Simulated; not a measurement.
# V_Si (−1) in a 54-atom cell of SiC (F-43m)

Aim: the structure, spin and electronic states of V_Si in SiC (F-43m) with charge −1. The model is a cell of 54 host atoms with 1 Si taken out.

Program: an electronic-structure code. Level of theory: plane-wave PAW DFT, r2SCAN; relaxation and single points of a defect supercell at fixed charge in a uniform background. Results are calculated unless marked as measured.

## Step 1: The structure

The cell holds 53 atoms: 26 Si and 27 C. Cell: a = 8.964 Å, b = 8.964 Å, c = 8.964 Å, α = 60.0°, β = 60.0°, γ = 60.0°. It derives from SiC (space group F-43m). Nearest the centre at fractional (0.333, 0.667, 0.667): C34 at 1.83 Å, C30 at 1.83 Å, C18 at 1.83 Å, C35 at 1.83 Å, Si31 at 2.99 Å, Si25 at 2.99 Å, Si23 at 2.99 Å, Si5 at 2.99 Å. The cell carries charge −1.

The host's dielectric constants go in as inputs: 7.06 for the electrons alone, 10.43 with the ions, computed on the host (DFPT, PBEsol, on the r2SCAN cell), and a cell off the functional's own equilibrium shifts the ionic part.

The relaxed host is scaled by −3.0 % along all axes; the dielectric constants are those of the unstrained host.

The cell's shortest repeat is 9.0 Å.

The total moment is held at 1 μB.

## Step 2: Relaxing the atoms, r2SCAN

Random displacements of about 0.05 Å break the site symmetry at the start, so that the relaxation can reach a distorted minimum if there is one. Forces are taken on a 2×2×2 shifted mesh. The cell holds 1 electron more than the neutral one, with a uniform background that keeps it neutral on the whole. The electron count is odd, so at least one spin is unpaired; this run locks the moment at 1 μB.

Input file qm1_M1.relax/input.yaml:

```yaml
crystal:
  lattice:
    - [0.0, 6.33884207, 6.33884207]
    - [6.33884207, 0.0, 6.33884207]
    - [6.33884207, 6.33884207, 0.0]
  atoms:
    - { symbol: Si, position: [0.0, 0.0, 0.0] }
    - { symbol: C, position: [0.08333333, 0.08333333, 0.08333333] }
    - { symbol: Si, position: [0.0, 0.0, 0.33333333] }
    - { symbol: C, position: [0.08333333, 0.08333333, 0.41666667] }
    - { symbol: Si, position: [0.0, 0.0, 0.66666667] }
    - { symbol: C, position: [0.08333333, 0.08333333, 0.75] }
    - { symbol: Si, position: [0.0, 0.33333333, 0.0] }
    - { symbol: C, position: [0.08333333, 0.41666667, 0.08333333] }
    - { symbol: Si, position: [0.0, 0.33333333, 0.33333333] }
    - { symbol: C, position: [0.08333333, 0.41666667, 0.41666667] }
    - { symbol: Si, position: [0.0, 0.33333333, 0.66666667] }
    - { symbol: C, position: [0.08333333, 0.41666667, 0.75] }
    - { symbol: Si, position: [0.0, 0.66666667, 0.0] }
    - { symbol: C, position: [0.08333333, 0.75, 0.08333333] }
    - { symbol: Si, position: [0.0, 0.66666667, 0.33333333] }
    - { symbol: C, position: [0.08333333, 0.75, 0.41666667] }
    - { symbol: Si, position: [0.0, 0.66666667, 0.66666667] }
    - { symbol: C, position: [0.08333333, 0.75, 0.75] }
    - { symbol: Si, position: [0.33333333, 0.0, 0.0] }
    - { symbol: C, position: [0.41666667, 0.08333333, 0.08333333] }
    - { symbol: Si, position: [0.33333333, 0.0, 0.33333333] }
    - { symbol: C, position: [0.41666667, 0.08333333, 0.41666667] }
    - { symbol: Si, position: [0.33333333, 0.0, 0.66666667] }
    - { symbol: C, position: [0.41666667, 0.08333333, 0.75] }
    - { symbol: Si, position: [0.33333333, 0.33333333, 0.0] }
    - { symbol: C, position: [0.41666667, 0.41666667, 0.08333333] }
    - { symbol: Si, position: [0.33333333, 0.33333333, 0.33333333] }
    - { symbol: C, position: [0.41666667, 0.41666667, 0.41666667] }
    - { symbol: Si, position: [0.33333333, 0.33333333, 0.66666667] }
    - { symbol: C, position: [0.41666667, 0.41666667, 0.75] }
    - { symbol: Si, position: [0.33333333, 0.66666667, 0.0] }
    - { symbol: C, position: [0.41666667, 0.75, 0.08333333] }
    - { symbol: Si, position: [0.33333333, 0.66666667, 0.33333333] }
    - { symbol: C, position: [0.41666667, 0.75, 0.41666667] }
    - { symbol: C, position: [0.41666667, 0.75, 0.75] }
    - { symbol: Si, position: [0.66666667, 0.0, 0.0] }
    - { symbol: C, position: [0.75, 0.08333333, 0.08333333] }
    - { symbol: Si, position: [0.66666667, 0.0, 0.33333333] }
    - { symbol: C, position: [0.75, 0.08333333, 0.41666667] }
    - { symbol: Si, position: [0.66666667, 0.0, 0.66666667] }
    - { symbol: C, position: [0.75, 0.08333333, 0.75] }
    - { symbol: Si, position: [0.66666667, 0.33333333, 0.0] }
    - { symbol: C, position: [0.75, 0.41666667, 0.08333333] }
    - { symbol: Si, position: [0.66666667, 0.33333333, 0.33333333] }
    - { symbol: C, position: [0.75, 0.41666667, 0.41666667] }
    - { symbol: Si, position: [0.66666667, 0.33333333, 0.66666667] }
    - { symbol: C, position: [0.75, 0.41666667, 0.75] }
    - { symbol: Si, position: [0.66666667, 0.66666667, 0.0] }
    - { symbol: C, position: [0.75, 0.75, 0.08333333] }
    - { symbol: Si, position: [0.66666667, 0.66666667, 0.33333333] }
    - { symbol: C, position: [0.75, 0.75, 0.41666667] }
    - { symbol: Si, position: [0.66666667, 0.66666667, 0.66666667] }
    - { symbol: C, position: [0.75, 0.75, 0.75] }
  host:
    repeats: [3, 3, 3]
    atoms:
      - { symbol: Si, position: [0.0, 0.0, 0.0] }
      - { symbol: C, position: [0.25, 0.25, 0.25] }
total_charge: -1
basis:
  ecutwfc: 500
  xc_grid: 2
hamiltonian:
  xc: r2scan
  pseudopotentials: { kind: paw, paw: { folder: soft_1 } }
kpoints:
  mp_grid: { grid: [2, 2, 2], shift: [0.5, 0.5, 0.5] }
magnetization:
  spin_polarized: true
  initial_magnetization: 1
  spin_locking: { lock_magnetization: hard }
scf:
  occupations: { method: fixed }
  max_iter: 80
output:
  forces: true
  charged_corrections:
    epsilon: 7.06
    static_epsilon: 10.43
    defect_position: [0.333333, 0.666667, 0.666667]
relax:
  f_tol: 0.02
  max_steps: 80
  random_displacement: { amplitude: 0.05, seed: 3563 }
checkpoint:
  write: "../qm1_M1.relax.run"
  compress: false
  write_wavefunctions: true
  write_every: 100000
```

Command:

```sh
$ dft run input.yaml --threads 8 --pin off --max-ram 15073MiB --backend cpu --events-out ev --progress --plain --runs-dir out
```

Numbers of over 12 decimals in the logs are rounded to 6 here.

Log:

```text
[... repeated set-up lines and file paths are left out, and long positions are rounded to six places ...]
Warning: This run holds its total moment fixed (magnetization.spin_locking.lock_magnetization: hard) and mixes its density by anderson or broyden (scf.mixing.algorithm, typed or taken by auto). [...]
Engine: dft, aarch64-unknown-linux-gnu
Pseudopotentials: kind: paw
Pseudopotential: Si, paw, valence charge 4, recommended cutoff 500 eV (meta_gga), soft_1/Si.paw
Pseudopotential: C, paw, valence charge 4, recommended cutoff 500 eV (meta_gga), soft_1/C.paw
Functional definition: r2SCAN
  parameter k0 = 0.174
  parameter k1 = 0.065
  parameter a1 = 4.9479
  exchange = r2scan_x(k0 = k0, k1 = k1, a1 = a1)
  correlation = r2scan_c
Crystal: 53 atoms, lattice volume = 509.401 Å³
Basis set: ecut = 500 eV, 12939 PW (Γ), exchange–correlation on 144×144×144 points (8 copies of the dense FFT grid, shifted against one another)
Bands: 160, of which v1, the nominal top of the filled ones, is band 107 counted from 1 (106 counted from 0)
Symmetry: 1 space group operations
k-points: 4 of 8 (time reversal used)
Non-local potential: Si, projectors of the file, l = 0: 2, l = 1: 2, l = 2: 1
Non-local potential: C, projectors of the file, l = 0: 2, l = 1: 2, l = 2: 1
PAW form: soft (Blöchl's): semilocal exchange-correlation on the pseudo side does not see the compensation charge
PAW frozen core: Si, regenerated for the run's functional (the file was generated under x = pbe(κ = 0.804, μ = 0.219515), c = pbe(β = 0.066725))
PAW frozen core: C, regenerated for the run's functional (the file was generated under x = pbe(κ = 0.804, μ = 0.219515), c = pbe(β = 0.066725))
PAW one-centre angular grid: Si, 302 points (default); XC on 160 Gauss nodes
PAW one-centre angular grid: C, 302 points (default); XC on 219 of its mesh's 2255 points in the sphere
Initial density: superposition of atomic densities (chi_scale 0.1, normalization cell)
Starting moments: Σ|m| = 1 μB on 53 of 53 sites
Initial wavefunctions: pseudopotential atomic-orbital guess
Functional: x = r2scan, c = r2scan; τ floored in thin density (d = 2e-4 eV/Å³)
SCF iter   1: F=—  HF=-23439.671738 eV  |F-HF|=—  |Δ(HF+E_count)|=         —  Δρ=7.89e-2 (↑7.89e-2 ↓7.84e-2)  dr2=1.47e2  dr2_τ=4.29e0  dr2_m=1.05e-1  M=1.000 μB ∫|m|=1.008 μB  β_m=1.20  ethr=3.10e-3  ⟨swp⟩=5.0  Hψ=4486  notcnv=0  defer=404
preconditioner: auto → Resta (q_TF=auto, 2.359 Å⁻¹)  ε∞=3.8  [insulator: Δε(μ)=0.023 eV  Ē_g=14.347 eV  n_scr=112 (ndim 8)  ℏωp=24.0 eV  f_vac=0.000  ε∞_Penn≈3.8]
spin=Collinear: Resta preconditioning applied to the charge; magnetization (m = ρ↑ − ρ↓) channel mixes plain (no charge-response kernel on spin).
SCF iter   2: F=—  HF=-23411.461774 eV  |F-HF|=—  |Δ(HF+E_count)|=    2.82e1  Δρ=4.66e-2 (↑4.66e-2 ↓4.66e-2)  dr2=5.01e1  dr2_τ=2.17e-1  dr2_m=2.49e-2  M=1.000 μB ∫|m|=1.257 μB  β_m=1.20  ethr=3.10e-3  ⟨swp⟩=3.0  Hψ=2245  notcnv=0  defer=410  κ⁻¹=1.0e0(r=1)
SCF iter   3: F=—  HF=-23401.530215 eV  |F-HF|=—  |Δ(HF+E_count)|=    9.93e0  Δρ=1.81e-2 (↑1.81e-2 ↓1.74e-2)  dr2=4.95e0  dr2_τ=5.16e-2  dr2_m=2.86e-2  M=1.000 μB ∫|m|=2.247 μB  β_m=1.20  ethr=3.10e-3  ⟨swp⟩=3.5  Hψ=1860  notcnv=0  defer=410  κ⁻¹=1.1e-1(r=2)
SCF iter   4: F=—  HF=-23401.889185 eV  |F-HF|=—  |Δ(HF+E_count)|=   3.59e-1  Δρ=1.14e-2 (↑1.14e-2 ↓1.13e-2)  dr2=1.46e0  dr2_τ=1.04e-2  dr2_m=6.67e-3  M=1.000 μB ∫|m|=2.600 μB  β_m=1.20  ethr=2.33e-3  ⟨swp⟩=3.0  Hψ=2049  notcnv=0  defer=402  κ⁻¹=7.7e-3(r=3)
SCF iter   5: F=—  HF=-23402.162391 eV  |F-HF|=—  |Δ(HF+E_count)|=   2.73e-1  Δρ=4.83e-3 (↑4.72e-3 ↓4.83e-3)  dr2=3.03e-1  dr2_τ=1.80e-3  dr2_m=1.90e-3  M=1.000 μB ∫|m|=2.782 μB  β_m=1.20  ethr=6.87e-4  ⟨swp⟩=3.0  Hψ=1433  notcnv=0  defer=412  κ⁻¹=1.5e-3(r=4)
SCF iter   6: F=—  HF=-23402.216135 eV  |F-HF|=—  |Δ(HF+E_count)|=   5.37e-2  Δρ=1.48e-3 (↑1.48e-3 ↓1.31e-3)  dr2=3.70e-2  dr2_τ=2.99e-4  dr2_m=5.75e-4  M=1.000 μB ∫|m|=2.781 μB  β_m=1.20  ethr=1.42e-4  ⟨swp⟩=3.0  Hψ=1645  notcnv=0  defer=412  κ⁻¹=5.2e-4(r=5)
SCF iter   7: F=—  HF=-23402.223392 eV  |F-HF|=—  |Δ(HF+E_count)|=   7.26e-3  Δρ=7.20e-4 (↑6.35e-4 ↓7.20e-4)  dr2=6.10e-3  dr2_τ=5.56e-5  dr2_m=2.14e-4  M=1.000 μB ∫|m|=2.743 μB  β_m=1.20  ethr=1.74e-5  ⟨swp⟩=3.0  Hψ=1765  notcnv=0  defer=412  κ⁻¹=3.2e-5(r=6)
SCF iter   8: F=—  HF=-23402.224902 eV  |F-HF|=—  |Δ(HF+E_count)|=   1.51e-3  Δρ=3.82e-4 (↑3.71e-4 ↓3.82e-4)  dr2=1.52e-3  dr2_τ=1.62e-5  dr2_m=3.88e-5  M=1.000 μB ∫|m|=2.743 μB  β_m=1.20  ethr=2.86e-6  ⟨swp⟩=2.8  Hψ=1870  notcnv=0  defer=412  κ⁻¹=1.1e-5(r=7)
SCF iter   9: F=—  HF=-23402.225469 eV  |F-HF|=—  |Δ(HF+E_count)|=   5.67e-4  Δρ=1.73e-4 (↑1.68e-4 ↓1.73e-4)  dr2=3.26e-4  dr2_τ=3.48e-6  dr2_m=9.56e-6  M=1.000 μB ∫|m|=2.734 μB  β_m=1.20  ethr=7.13e-7  ⟨swp⟩=2.5  Hψ=1741  notcnv=0  defer=412  κ⁻¹=2.2e-6(r=8)
SCF iter  10: F=—  HF=-23402.225592 eV  |F-HF|=—  |Δ(HF+E_count)|=   1.23e-4  Δρ=7.44e-5 (↑7.41e-5 ↓7.44e-5)  dr2=5.55e-5  dr2_τ=7.36e-7  dr2_m=4.47e-6  M=1.000 μB ∫|m|=2.731 μB  β_m=1.20  ethr=1.53e-7  ⟨swp⟩=2.1  Hψ=1620  notcnv=0  defer=412  κ⁻¹=1.1e-6(r=8)
SCF iter  11: F=—  HF=-23402.225637 eV  |F-HF|=—  |Δ(HF+E_count)|=   4.50e-5  Δρ=2.60e-5 (↑2.57e-5 ↓2.60e-5)  dr2=1.02e-5  dr2_τ=8.52e-8  dr2_m=3.47e-7  M=1.000 μB ∫|m|=2.732 μB  β_m=1.20  ethr=2.60e-8  ⟨swp⟩=2.4  Hψ=1762  notcnv=0  defer=412  κ⁻¹=3.6e-6(r=8)
SCF iter  12: F=-23402.225641 eV  HF=-23402.225641 eV  |F-HF|=3.78e-8  |Δ(HF+E_count)|=   4.27e-6  Δρ=1.11e-5 (↑1.04e-5 ↓1.11e-5)  dr2=1.82e-6  dr2_τ=1.34e-8  dr2_m=3.67e-8  M=1.000 μB ∫|m|=2.733 μB  ethr=4.69e-9  ⟨swp⟩=4.0  Hψ=3586  notcnv=0
SCF 1 converged in 12 iterations: F = -23402.225641 eV  dr2 = 1.82e-6
  greatest PAW one-centre occupation: 0.706 electrons in one spin orbital (limit 2), on the C atom at site 17 (counted from 0), in its partial waves of l = 0
relax step   1: F+E_penalty+E_count = -23402.22564111 eV  Δ(F+E_penalty+E_count) = +0.000e0 eV  max|allowed force component| = 2.876e0 eV/Å  Δτ_max = 0.0000 Å  (12 SCF iters, dr2 threshold 1.00e-5 eV, accepted)
[... the SCF cycles and remarks between the steps are left out from here to the last step ...]
relax step   2: F+E_penalty+E_count = -23404.12253073 eV  Δ(F+E_penalty+E_count) = -1.897e0 eV  max|allowed force component| = 1.533e0 eV/Å  Δτ_max = 0.0647 Å  (7 SCF iters, dr2 threshold 1.00e-4 eV, accepted)
relax step   3: F+E_penalty+E_count = -23404.73072738 eV  Δ(F+E_penalty+E_count) = -6.082e-1 eV  max|allowed force component| = 8.760e-2 eV/Å  Δτ_max = 0.0431 Å  (7 SCF iters, dr2 threshold 1.00e-4 eV, accepted)
[...]
SCF iter   4: F=—  HF=-23404.733142 eV  |F-HF|=—  |Δ(HF+E_count)|=   1.08e-4  Δρ=7.12e-5 (↑6.67e-5 ↓7.12e-5)  dr2=7.51e-5  dr2_τ=5.10e-7  dr2_m=1.06e-6  M=1.000 μB ∫|m|=2.736 μB  β_m=1.20  ethr=3.10e-7  ⟨swp⟩=2.0  Hψ=1572  notcnv=0  defer=410  κ⁻¹=1.6e-2(r=3)
SCF iter   5: F=—  HF=-23404.733425 eV  |F-HF|=—  |Δ(HF+E_count)|=   2.84e-4  Δρ=3.35e-5 (↑3.35e-5 ↓3.14e-5)  dr2=1.42e-5  dr2_τ=7.71e-8  dr2_m=2.24e-7  M=1.000 μB ∫|m|=2.736 μB  β_m=1.20  ethr=3.53e-8  ⟨swp⟩=2.0  Hψ=1606  notcnv=0  defer=390  κ⁻¹=3.7e-3(r=4)
SCF iter   6: F=—  HF=-23404.733429 eV  |F-HF|=—  |Δ(HF+E_count)|=   3.90e-6  Δρ=1.87e-5 (↑1.87e-5 ↓1.68e-5)  dr2=4.63e-6  dr2_τ=2.04e-8  dr2_m=4.98e-8  M=1.000 μB ∫|m|=2.736 μB  β_m=1.20  ethr=6.67e-9  ⟨swp⟩=2.4  Hψ=1567  notcnv=0  defer=390  κ⁻¹=4.5e-4(r=5)
SCF iter   7: F=—  HF=-23404.733431 eV  |F-HF|=—  |Δ(HF+E_count)|=   1.26e-6  Δρ=6.50e-6 (↑5.45e-6 ↓6.50e-6)  dr2=5.75e-7  dr2_τ=4.45e-9  dr2_m=1.56e-8  M=1.000 μB ∫|m|=2.736 μB  β_m=1.20  ethr=2.17e-9  ⟨swp⟩=2.0  Hψ=1643  notcnv=0  defer=391  κ⁻¹=1.1e-4(r=6)
SCF iter   8: F=—  HF=-23404.733431 eV  |F-HF|=—  |Δ(HF+E_count)|=   1.87e-7  Δρ=2.48e-6 (↑2.20e-6 ↓2.48e-6)  dr2=9.19e-8  dr2_τ=6.96e-10  dr2_m=2.46e-9  M=1.000 μB ∫|m|=2.736 μB  β_m=1.20  ethr=4.69e-11  ⟨swp⟩=3.0  Hψ=4368  notcnv=0  κ⁻¹=2.5e-5(r=7)
SCF iter   9: F=-23404.733431 eV  HF=-23404.733431 eV  |F-HF|=1.22e-8  |Δ(HF+E_count)|=   3.19e-8  Δρ=1.63e-6 (↑1.48e-6 ↓1.63e-6)  dr2=3.76e-8  dr2_τ=2.52e-10  dr2_m=5.09e-10  M=1.000 μB ∫|m|=2.736 μB  ethr=4.31e-11  ⟨swp⟩=4.0  Hψ=3044  notcnv=0
SCF 5 converged in 9 iterations: F = -23404.733431 eV  dr2 = 3.76e-8
relax step   5: F+E_penalty+E_count = -23404.73343077 eV  Δ(F+E_penalty+E_count) = -2.703e-3 eV  max|allowed force component| = 1.197e-2 eV/Å  Δτ_max = 0.0132 Å  (9 SCF iters, accepted)
NSCF: frozen V_eff on 4 k-points
the band table was solved once a step of the walk had ended and its energy, with any forces and stress, was formed, with the checks that follow a solve (7714 applications of the Hamiltonian). They found nothing against the state; [...]
iter 1 solved again at ethr=1.76e-11 eV; its pass at ethr=3.10e-3 eV (dr2=3.75e-8 eV) is discarded
SCF iter   1: F=—  HF=-23404.733431 eV  |F-HF|=—  |Δ(HF+E_count)|=         —  Δρ=1.63e-6 (↑1.48e-6 ↓1.63e-6)  dr2=3.75e-8  dr2_τ=2.52e-10  dr2_m=5.08e-10  M=1.000 μB ∫|m|=2.736 μB  β_m=1.20  ethr=1.76e-11  ⟨swp⟩=1.0  Hψ=3552  notcnv=0
SCF iter   2: F=-23404.733431 eV  HF=-23404.733431 eV  |F-HF|=8.83e-9  |Δ(HF+E_count)|=   9.23e-9  Δρ=1.18e-6 (↑1.10e-6 ↓1.18e-6)  dr2=2.02e-8  dr2_τ=1.18e-10  dr2_m=1.06e-10  M=1.000 μB ∫|m|=2.736 μB  ethr=1.76e-11  ⟨swp⟩=3.0  Hψ=2744  notcnv=0
SCF 6 converged in 2 iterations: F = -23404.733431 eV  dr2 = 2.02e-8
NSCF: frozen V_eff on 4 k-points
the band table was solved once a step of the walk had ended and its energy, with any forces and stress, was formed, with the checks that follow a solve (4939 applications of the Hamiltonian). They found nothing against the state; [...]
SCF converged after 2 iterations
Stability not checked: this state was not tested for a lower state beside it, because the mixer in use, unlike msr1, does not test its closes by its own steps (another_mixer; see scf.mixing.algorithm and scf.lower_state_search)
Magnetization: 1.0000 μB (107.0000 up, 106.0000 down)
Absolute magnetization: 2.7441 μB (∫|ρ↑−ρ↓|, with the PAW one-centre terms)
Spin contamination: 0.8112 ħ² per cell (⟨S²⟩ above its minimum at these occupations)
Per-site moments (μB) at R_I (Å): [(1.531003352489746e-6, 0.754343), (-0.00185351, 0.755869), (-7.155354109404885e-6, 0.754327), [... 50 left out ...]
Free energy (F): -23404.733431 eV
Harris-Foulkes:  -23404.733431 eV  (|F-HF|=8.83e-9)
Internal energy: -23404.733431 eV  (E = F + TS)
E sigma→0 (E₀):  -23404.733431 eV
Fermi energy:    10.998575 (↑ 10.792472, ↓ 10.998575) eV
--- Per-component energies (eV) ---
  E_band       = 804.467625
  E_kinetic    = 3707.472605
  E_local      = -2565.723260  (includes V_loc(G=0)·N_el)
  E_nonlocal   = 1202.033028
  E_hartree    = 886.932159
  E_xc         = -2736.152074
  E_vxc        = -3197.884538  (∫ρ·V_xc dr)
  E_paw        = -16231.156167  (= ΣΔE_a)
  E_vpaw       = -263.767560  (= ΣTr[D̂ρ^β])
  E_aug_tail   = 0.000359  (compensation charges beyond the density's cutoff)
  E_vtau       = 148.473171  (kinetic-family band-sum trace: ∫τ·v_τ [+ j·A + Jᵃ·Aᵃ] dr)
  E_ewald      = -7665.483925
  E_core_change = -2.656155  (= ΣΔE_core)
  E_smearing   = -0.000000  (= −TS)
  E_closure    = 0.000000  (closes the sum)
  E_deformation_potential = -19.314587  (in the stress; not in F)
  Σ components = -23404.733431   (vs F -23404.733431, Δ=0.00e0)
--- Forces (eV/Å), atoms counted from 1 ---
  atom   1  Si    -0.00271436     0.00387044     0.00311775
  atom   2  C     -0.00351906     0.00063084     0.00296231
  [... 2 atoms left out ...]
  atom   5  Si    -0.00230525    -0.00028447     0.00122983
  [... 7 atoms left out ...]
  atom  13  Si    -0.00054320     0.00555347     0.00160179
  [... 4 atoms left out ...]
  atom  18  C     -0.00096555    -0.00080985     0.00453685
  [... 4 atoms left out ...]
  atom  23  Si     0.00187382     0.00151428    -0.00346962
  [... 6 atoms left out ...]
  atom  30  C     -0.00526631     0.00042527    -0.00095601
  atom  31  Si    -0.00211294    -0.00074916     0.00022196
  [... 2 atoms left out ...]
  atom  34  C     -0.00284411    -0.00086971     0.00184458
  atom  35  C     -0.00157331     0.00021230    -0.00382056
  [... 10 atoms left out ...]
  atom  46  Si    -0.00076537    -0.00105053     0.00390802
  [... 5 atoms left out ...]
  atom  52  Si     0.00275777    -0.00392925    -0.00045722
  [... 1 atom left out ...]
  max |Σ_I F_I| component: 4.22e-3 eV/Å
--- Charged-cell corrections in eV (Makov–Payne, q = -1.000 e, ε = 10.430) ---
  F (periodic)     = -23404.733431  (uncorrected; the corrections below are reported, never added to it)
  E_corr1          = +0.249646  (monopole, q²α_M/2εL)
  F Makov-Payne    = -23404.483785  (F + E_corr1; no measured alignment; for a localised charge, not one spread in a band: unchecked)
  no potential alignment in this run, which stands beside a crystal: run the host's input off dft write-host-input, and read the two finished runs by dft place-levels (neither reads a slab, a wire or a sheet, whose cell leaves a vacuum)
--- Band table (eV; the first three rows and the last of 8) ---
  k-point 0 ↑: bands = ["-6.6042", "-5.4369", "-4.7323", "-4.7104", [... 152 left out ...] "19.6499", "19.6761", "19.6988", "19.7326"]
  k-point 1 ↑: bands = ["-6.2256", "-5.8154", "-5.4334", "-5.0720", [... 152 left out ...] "19.4646", "19.4781", "19.5103", "19.6889"]
  [... further k-points left out ...]
--- Relaxed structure (5 steps of the walk, 4 accepted, 0 SCFs on fresh bases) ---
  F+E_penalty+E_count = -23404.73343077 eV   max|allowed force component| = 1.197e-2 eV/Å
  atoms:
    - { symbol: Si, position: [0.000365, -6.965804272110877e-6, -0.000148] }
    - { symbol: C, position: [0.083381, 0.083694, 0.083572] }
    [... 2 atoms left out ...]
    - { symbol: Si, position: [0.002269, 0.000604, 0.665658] }
    [... 7 atoms left out ...]
    - { symbol: Si, position: [0.002258, 0.665779, 0.000470] }
    [... 4 atoms left out ...]
    - { symbol: C, position: [0.067278, 0.755677, 0.755564] }
    [... 4 atoms left out ...]
    - { symbol: Si, position: [0.333415, -0.003063, 0.666269] }
    [... 6 atoms left out ...]
    - { symbol: C, position: [0.418970, 0.409948, 0.752770] }
    - { symbol: Si, position: [0.333407, 0.666422, -0.003216] }
    [... 2 atoms left out ...]
    - { symbol: C, position: [0.418960, 0.752912, 0.409780] }
    - { symbol: C, position: [0.418953, 0.752480, 0.752311] }
    [... 10 atoms left out ...]
    - { symbol: Si, position: [0.663190, 0.338255, 0.666476] }
    [... 5 atoms left out ...]
    - { symbol: Si, position: [0.663000, 0.666746, 0.666615] }
    [... 1 atom left out ...]
```

The job ended after 4.4 min (8 threads of Arm Neoverse N1, shared host; peak memory 4.5 GiB; 34 min of CPU time).

The steps of the relaxation:

```tsv
step	energy less that of the first step (eV)	largest force component (eV/Å)
1	0.0000	2.8756
2	-1.8969	1.5330
3	-2.5051	0.0876
4	-2.5035	0.1594
5	-2.5078	0.0120
```

Relaxation step 4 was tried and not accepted.

The atoms that moved most (Å, from the sites as typed, ahead of the random displacement, the mean shift of all atoms taken out):

```tsv
atom	dx	dy	dz	length
C18	0.066	-0.067	-0.067	0.116
C34	-0.030	-0.030	0.032	0.053
C30	-0.030	0.032	-0.029	0.053
C35	0.025	0.029	0.029	0.048
Si50	0.025	0.008	-0.024	0.035
Si46	0.025	-0.024	0.008	0.035
Si52	-0.005	-0.024	-0.024	0.034
Si31	-0.027	-0.020	-0.002	0.034
```

The largest force component ends at 0.0120 eV/Å, within the tolerance of 0.02 eV/Å. The energy fell by 2.51 eV, counted from the randomly displaced start.

The atoms nearest to the centre after the run:

```tsv
atom	distance (Å)
C30	1.879
C34	1.880
C35	1.882
C18	1.947
Si46	2.951
Si50	2.951
Si29	2.953
Si33	2.954
Si52	2.955
Si31	2.959
Si25	2.959
Si23	2.959
Si21	2.960
Si17	2.977
Si13	2.980
Si5	2.981
```

(Part 1 of 2 ends here.)

[Logs are printed without paths, hosts, clocks, repeated set-up lines and the standing remarks that a program may print on its own settings, such as how far it seeks lower states.]

[Hosts, paths, dates, database ids (printed as entryN), source tags and the programs' standing remarks are cut or masked in the printed files.]

[A defect's name tells the site on which it was built; relaxed atoms can leave that site.]

[For some hosts the program warned that the k-mesh of the response run may be too coarse for force constants and the static dielectric constant; such warnings are not shown here.]
